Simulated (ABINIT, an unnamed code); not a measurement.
# YbAs (Fm-3m): phonons by linear response, part 2 of 4

Aim: the phonon dispersion of YbAs (Fm-3m), checked by a second program.

ABINIT 10.8.3; DFT PBEsol, scalar-relativistic, plane waves, PseudoDojo norm-conserving, 4f in core pseudopotentials (the lanthanide files made for PBE).

So far. Step 3 (Relaxation): The volume changes by -3.1 % in this run and stands -3.1 % from the first cell. Step 4 (Ground state): The cell stands at -0.83 GPa: the relaxation ran with a smoothed and higher cutoff, and the difference is a stress of the finite basis. The relaxed cell has a = 5.638 Å (conventional setting).

### 5. Linear response at Γ

At q = 0 one unit cell holds all displacements. The response is solved for single atoms along the cell's directions, and symmetry skips those that follow from others. The crystal is treated as a metal, which screens a static field, so no field response is asked.

The input, dfpt_gamma.abi:

```

# common to the responses
getwfk_filepath "gso_WFK"
kptopt 2
nqpt 1
qpt 0.0 0.0 0.0
asr 0
chneut 0

# displacements
rfphon 1
rfatpol 1 2
rfdir 1 1 1
tolvrs 1.0d-10
prtwf 0
prtpot 1

# basis, mesh and filling
ecut 38.0
ixc -116133
ngkpt 8 8 8
nshiftk 1
shiftk 0.0 0.0 0.0
istwfk *1
occopt 7
tsmear 0.01
nband 20
nstep 100
diemac 1000000.0
prtebands 0
prtgsr 0

# cell and atoms
acell 7.533659294 7.533659294 7.533659294
rprim 
    0.0 0.7071067812 0.7071067812
    0.7071067812 0.0 0.7071067812
    0.7071067812 0.7071067812 0.0
ntypat 2
znucl 70 33
natom 2
typat 1 2
xred 
    0.0 0.0 0.0
    0.5 0.5 0.5
pp_dirpath "./pseudo"
pseudos "Yb.upf, As.upf"
```

Run with:

```
> OMP_NUM_THREADS=1 mpirun -n 4 abinit dfpt_gamma.abi > dfpt_gamma.log
```

Numbers of over 12 decimals in the logs are rounded to 6 here.

dfpt_gamma.abo, the main output file:

```text
[banners, grids, parts of the stress and lines that vanish by symmetry left out]
- input  file    -> dfpt_gamma.abi
- output file    -> dfpt_gamma.abo
- root for input  files -> dfpt_gammai
- root for output files -> dfpt_gammao

 Symmetries : space group Fm -3 m (#225); Bravais cF (face-center cubic)
================================================================================
 Values of the parameters that define the memory need of the present run (RF).
     intxc =       0      iscf =       7    lmnmax =       8     lnmax =       8
     mgfft =      45  mpssoang =       4    mqgrid =    3001     natom =       2
  nloc_mem =       1    nspden =       1   nspinor =       1    nsppol =       1
      nsym =      48    n1xccc =    2501    ntypat =       2    occopt =       7
   xclevel =       2
-    mband =          20        mffmem =           1         mkmem =          65
-   mkqmem =          65        mk1mem =          65           mpw =        3404
      nfft =       91125          nkpt =         260
- my_mband =          20
================================================================================
================================================================================

--------------------------------------------------------------------------------
------------- Echo of variables that govern the present computation ------------
--------------------------------------------------------------------------------
-
- outvars: echo of selected default values
-   iomode0 =  0 , fftalg0 =312 , wfoptalg0 =  0
-
- outvars: echo of global parameters not present in the input file
-  max_nthreads =    1
-
 -outvars: echo values of preprocessed input variables
 [... echo left out ...]
================================================================================

 chkinp: Checking input parameters for consistency.

[...]
== DATASET  1 ==================================================================
-   mpi_nproc: 4, omp_nthreads: 1 (-1 if OMP is not activated)

--- !DatasetInfo
iteration_state: {dtset: 1, }
dimensions: {natom: 2, nkpt: 260, mband: 20, nsppol: 1, nspinor: 1, nspden: 1, mpw: 3404, }
cutoff_energies: {ecut:  38.0, pawecutdg:  -1.0, }
electrons: {nelect:   2.60000000E+01, charge:   0.00000000E+00, occopt:   7.00000000E+00, tsmear:   1.00000000E-02, }
meta: {optdriver: 1, rfphon: 1, }
...

 mkfilename: getwfk from: gso_WFK

 Real(R)+Recip(G) space primitive vectors, cartesian coordinates (Bohr,Bohr^-1):
 R(1)=  0.0000000  5.3271016  5.3271016  G(1)= -0.0938597  0.0938597  0.0938597
 R(2)=  5.3271016  0.0000000  5.3271016  G(2)=  0.0938597 -0.0938597  0.0938597
 R(3)=  5.3271016  5.3271016  0.0000000  G(3)=  0.0938597  0.0938597 -0.0938597
 Unit cell volume ucvol=  3.0234510E+02 bohr^3
 Angles (23,13,12)=  6.00000000E+01  6.00000000E+01  6.00000000E+01 degrees
 setup1 : take into account q-point for computing boxcut.

 getcut: wavevector=  0.0000  0.0000  0.0000  ngfft=  45  45  45
         ecut(hartree)=     38.000   => boxcut(ratio)=   2.10470

--- Pseudopotential description ------------------------------------------------
- pspini: atom type   1  psp file is ./pseudo/Yb.upf

- pspini: atom type   2  psp file is ./pseudo/As.upf

   1.46132452E+03                                ecore*ucvol(ha*bohr**3)
--------------------------------------------------------------------------------

 ==>  initialize data related to q vector <==

 The list of irreducible perturbations for this q vector is:
    1)    idir= 1    ipert=   1
    2)    idir= 1    ipert=   2

[...]
The perturbation idir=   2  ipert=   1 is
 symmetric of a previously calculated perturbation.
 So, its SCF calculation is not needed.

 The perturbation idir=   3  ipert=   1 is
 symmetric of a previously calculated perturbation.
 So, its SCF calculation is not needed.

 The perturbation idir=   2  ipert=   2 is
 symmetric of a previously calculated perturbation.
 So, its SCF calculation is not needed.

 The perturbation idir=   3  ipert=   2 is
 symmetric of a previously calculated perturbation.
 So, its SCF calculation is not needed.

--------------------------------------------------------------------------------
 Perturbation wavevector (in red.coord.)   0.000000  0.000000  0.000000
 Perturbation : displacement of atom   1   along direction   1
 Found     4 symmetries that leave the perturbation invariant.

[...]
dfpt_looppert : total number of electrons, from k and k+q
  fully or partially occupied states are    2.600000E+01 and    2.600000E+01.
 Initialisation of the first-order wave-functions :
  ireadwf=   0

--- !BeginCycle
iteration_state: {dtset: 1, }
solver: {iscf: 7, nstep: 100, nline: 4, wfoptalg: 0, }
tolerances: {tolvrs: 1.00E-10, }
...

     iter   2DEtotal(Ha)        deltaE(Ha) residm    vres2
-ETOT  1   4.314436     -1.416E+03 7.724E+00 9.688E+02
 ETOT  2   3.507717     -8.067E-01 1.453E-01 7.267E+01
 ETOT  3   3.480317     -2.740E-02 1.016E-02 7.043E+00
 ETOT  4   3.478233     -2.084E-03 1.764E-03 1.535E-01
 ETOT  5   3.478178     -5.491E-05 2.508E-04 6.898E-03
[...]
At SCF step    9       vres2   =  4.47E-11 < tolvrs=  1.00E-10 =>converged.
[...]
Mean square residual over all n,k,spin=   25.530E-11; max=  31.523E-08

 Thirteen components of 2nd-order total energy (hartree) are
 1,2,3: 0th-order hamiltonian combined with 1st-order wavefunctions
     kin0=   7.55794281E+02 eigvalue=   1.45953546E+02  local=  -3.71346505E+02
 4,5,6: 1st-order hamiltonian combined with 1st and 0th-order wfs
 loc psp =  -2.02762150E+03  Hartree=   5.39455766E+02     xc=  -1.14569101E+02
 note that "loc psp" includes a xc core correction that could be resolved
 7,8,9: eventually, occupation + non-local contributions
    edocc=   3.20886493E+02     enl0=   1.40222195E+02   enl1=  -8.05171849E+02
 1-9 gives the relaxation energy (to be shifted if some occ is /=2.0)
   erelax=  -1.41639668E+03
 10,11,12 Non-relaxation  contributions : frozen-wavefunctions and Ewald
 fr.local=   8.38579840E+02 fr.nonlo=   4.05726698E+02  Ewald=   1.29742295E+02
 13,14 Frozen wf xc core corrections (1) and (2)
 frxc 1  =  -1.89370179E+02  frxc 2 =   2.35196201E+02
 Resulting in :
 2DEtotal=    0.3478176788E+01 Ha. Also 2DEtotal=    0.946460120065E+02 eV
    (2DErelax=   -1.4163966785E+03 Ha. 2DEnonrelax=    1.4198748553E+03 Ha)
    (  non-var. 2DEtotal :    3.4781787395E+00 Ha)

[...]
Perturbation wavevector (in red.coord.)   0.000000  0.000000  0.000000
 Perturbation : displacement of atom   2   along direction   1
 Found     4 symmetries that leave the perturbation invariant.

--------------------------------------------------------------------------------

--------------------------------------------------------------------------------

 dfpt_looppert : total number of electrons, from k and k+q
  fully or partially occupied states are    2.600000E+01 and    2.600000E+01.
 Initialisation of the first-order wave-functions :
  ireadwf=   0

--- !BeginCycle
iteration_state: {dtset: 1, }
solver: {iscf: 7, nstep: 100, nline: 4, wfoptalg: 0, }
tolerances: {tolvrs: 1.00E-10, }
...

     iter   2DEtotal(Ha)        deltaE(Ha) residm    vres2
-ETOT  1   14.355433983137     -5.543E+04 4.130E+01 2.147E+03
[...]
ETOT  9   3.448593     -1.819E-10 4.640E-09 1.598E-09
 ETOT 10   3.448593      3.056E-10 9.513E-10 7.888E-12

 At SCF step   10       vres2   =  7.89E-12 < tolvrs=  1.00E-10 =>converged.
[...]
Mean square residual over all n,k,spin=   10.761E-13; max=  95.127E-11

 Thirteen components of 2nd-order total energy (hartree) are
 1,2,3: 0th-order hamiltonian combined with 1st-order wavefunctions
     kin0=   5.68286923E+04 eigvalue=   5.74246153E+03  local=  -1.86760654E+04
 4,5,6: 1st-order hamiltonian combined with 1st and 0th-order wfs
 loc psp =  -9.04983224E+03  Hartree=   3.59455415E+03     xc=  -7.86205607E+02
 note that "loc psp" includes a xc core correction that could be resolved
 7,8,9: eventually, occupation + non-local contributions
    edocc=   2.51924953E+01     enl0=   8.71451173E+03   enl1=  -1.01836450E+05
 1-9 gives the relaxation energy (to be shifted if some occ is /=2.0)
   erelax=  -5.54431412E+04
 10,11,12 Non-relaxation  contributions : frozen-wavefunctions and Ewald
 fr.local=   4.35478021E+03 fr.nonlo=   5.09218677E+04  Ewald=   1.29742295E+02
 13,14 Frozen wf xc core corrections (1) and (2)
 frxc 1  =  -9.58407050E+02  frxc 2 =   9.98606684E+02
 Resulting in :
 2DEtotal=    0.3448592533E+01 Ha. Also 2DEtotal=    0.938409834331E+02 eV
    (2DErelax=   -5.5443141201E+04 Ha. 2DEnonrelax=    5.5446589794E+04 Ha)
    (  non-var. 2DEtotal :    3.4485943552E+00 Ha)

[...]
---- first-order wavefunction calculations are completed ----

 ==> Compute Derivative Database <==

 [... matrices left out ...]
  Phonon wavevector (reduced coordinates) :  0.00000  0.00000  0.00000
 Phonon energies in Hartree :
  -2.835913E-05 -2.835913E-05 -2.835913E-05  7.999920E-04  7.999920E-04
   7.999920E-04
 Phonon frequencies in cm-1    :
- -6.224109E+00 -6.224109E+00 -6.224109E+00  1.755780E+02  1.755780E+02
-  1.755780E+02

== END DATASET(S) ==============================================================
================================================================================

 -outvars: echo values of variables after computation
            acell      7.5336592940E+00  7.5336592940E+00  7.5336592940E+00 Bohr
           etotal      3.4485925335E+00
            fcart      0.0000000000E+00  0.0000000000E+00  0.0000000000E+00
           strten      0.0000000000E+00  0.0000000000E+00  0.0000000000E+00
================================================================================
```

This step gave:

```
largest acoustic frequency at the zone centre before the sum rule : -6.22 cm⁻¹
highest optical zone-centre mode (no LO-TO term)                  : 175.6 cm⁻¹
lowest optical zone-centre mode                                   : 175.6 cm⁻¹
```

The acoustic modes at Γ come out as far as 6.2 cm⁻¹ from zero, where they should vanish, a small numerical error.

### 6. Linear response on the mesh

Linear response treats each wavevector of the 2×2×2 mesh in the unit cell; the first-order potentials are kept for the electron-phonon matrix elements.

The input, dfpt_q.abi:

```
ndtset 2

# wavevectors
qpt1 0.5 0.0 0.0
qpt2 0.5 0.5 0.0

# displacements
getwfk_filepath "gso_WFK"
getwfq_filepath "gso_WFK"
kptopt 3
nqpt 1
rfphon 1
rfatpol 1 2
rfdir 1 1 1
tolvrs 1.0d-10
prtwf 0
prtpot 1

# basis, mesh and filling
ecut 38.0
ixc -116133
ngkpt 8 8 8
nshiftk 1
shiftk 0.0 0.0 0.0
istwfk *1
occopt 7
tsmear 0.01
nband 20
nstep 100
diemac 1000000.0
prtebands 0
prtgsr 0

# cell and atoms
acell 7.533659294 7.533659294 7.533659294
rprim 
    0.0 0.7071067812 0.7071067812
    0.7071067812 0.0 0.7071067812
    0.7071067812 0.7071067812 0.0
ntypat 2
znucl 70 33
natom 2
typat 1 2
xred 
    0.0 0.0 0.0
    0.5 0.5 0.5
pp_dirpath "./pseudo"
pseudos "Yb.upf, As.upf"
```

Run with:

```
> OMP_NUM_THREADS=1 mpirun -n 4 abinit dfpt_q.abi > dfpt_q.log
```

dfpt_q.abo, the main output file:

```text
[banners, grids, parts of the stress and lines that vanish by symmetry left out]
- input  file    -> dfpt_q.abi
- output file    -> dfpt_q.abo
- root for input  files -> dfpt_qi
[...]
DATASET    1 : space group Fm -3 m (#225); Bravais cF (face-center cubic)
[...]
nfft =       91125          nkpt =         512
[...]
DATASET    2 : space group Fm -3 m (#225); Bravais cF (face-center cubic)
[...]
nfft =       91125          nkpt =         512
[...]
== DATASET  1 ==================================================================
[...]
cutoff_energies: {ecut:  38.0, pawecutdg:  -1.0, }
[...]
Perturbation : displacement of atom   1   along direction   1
[...]
-ETOT  1   7.630054     -1.590E+03 7.791E+00 6.546E+02
 ETOT  2   6.830147     -7.999E-01 5.433E-02 6.067E+01
 ETOT  3   6.819361     -1.079E-02 1.044E-03 2.149E+00
 ETOT  4   6.818990     -3.714E-04 4.120E-05 4.345E-01
 ETOT  5   6.818962     -2.860E-05 1.345E-06 1.235E-02
[...]
At SCF step   11       vres2   =  2.93E-11 < tolvrs=  1.00E-10 =>converged.
[...]
Perturbation : displacement of atom   1   along direction   2
[...]
-ETOT  1   4.331523     -1.429E+03 7.937E+00 8.063E+02
[...]
At SCF step    9       vres2   =  2.77E-11 < tolvrs=  1.00E-10 =>converged.
[...]
Perturbation : displacement of atom   2   along direction   1
[...]
-ETOT  1   22.817832717768     -5.575E+04 4.162E+01 1.043E+05
[...]
At SCF step   11       vres2   =  1.47E-11 < tolvrs=  1.00E-10 =>converged.
[...]
Perturbation : displacement of atom   2   along direction   2
[...]
-ETOT  1   15.629972896134     -5.546E+04 4.163E+01 3.227E+03
[...]
At SCF step   10       vres2   =  2.88E-11 < tolvrs=  1.00E-10 =>converged.
[...]
Phonon wavevector (reduced coordinates) :  0.50000  0.00000  0.00000
 Phonon energies in Hartree :
[...]
Phonon frequencies in cm-1    :
-  9.784796E+01  9.784796E+01  1.507924E+02  1.680161E+02  1.680161E+02
-  2.002866E+02
[...]
== DATASET  2 ==================================================================
[...]
cutoff_energies: {ecut:  38.0, pawecutdg:  -1.0, }
[...]
Perturbation : displacement of atom   1   along direction   1
[...]
-ETOT  1   6.802408     -1.533E+03 7.141E+00 2.029E+04
[...]
At SCF step   11       vres2   =  4.75E-12 < tolvrs=  1.00E-10 =>converged.
[...]
Perturbation : displacement of atom   2   along direction   1
[...]
-ETOT  1   16.860276577172     -5.565E+04 4.167E+01 1.979E+04
[...]
ETOT 10   4.687390     -3.638E-11 4.712E-09 1.062E-09
 ETOT 11   4.687390      7.276E-12 1.985E-09 3.816E-11
 At SCF step   11       vres2   =  3.82E-11 < tolvrs=  1.00E-10 =>converged.
[...]
Phonon wavevector (reduced coordinates) :  0.50000  0.50000  0.00000
 Phonon energies in Hartree :
[...]
Phonon frequencies in cm-1    :
-  7.323885E+01  7.323885E+01  8.983867E+01  1.747625E+02  1.747625E+02
-  1.953633E+02
[...]
strten1     0.0000000000E+00  0.0000000000E+00  0.0000000000E+00
           strten2     0.0000000000E+00  0.0000000000E+00  0.0000000000E+00
================================================================================
```

Read from the output:

| Quantity | Value |
| --- | --- |
| lowest mode on the q mesh (acoustic ones at the zone centre apart) | 73.24 cm⁻¹ |

Frequencies (cm⁻¹) before the sum rule at the irreducible wavevectors but Γ, which is solved apart; negative means imaginary. Frequencies by wavevector:

| q (fractions) | star | mode 1 | mode 2 | mode 3 | mode 4 | mode 5 | mode 6 |
| --- | --- | --- | --- | --- | --- | --- | --- |
| 0.5 0 0 | 4 | 97.85 | 97.85 | 150.8 | 168 | 168 | 200.3 |
| 0.5 0.5 0 | 3 | 73.24 | 73.24 | 89.84 | 174.8 | 174.8 | 195.4 |

[end of part 2 of 4]

[Host names and launcher messages were left out of these logs when they were recorded.]

[Logs are printed without paths, hosts, clocks, repeated set-up lines and the standing remarks that a program may print on its own settings, such as how far it seeks lower states.]

[Hosts, paths, dates, database ids (printed as entryN), source tags and the programs' standing remarks are cut or masked in the printed files.]
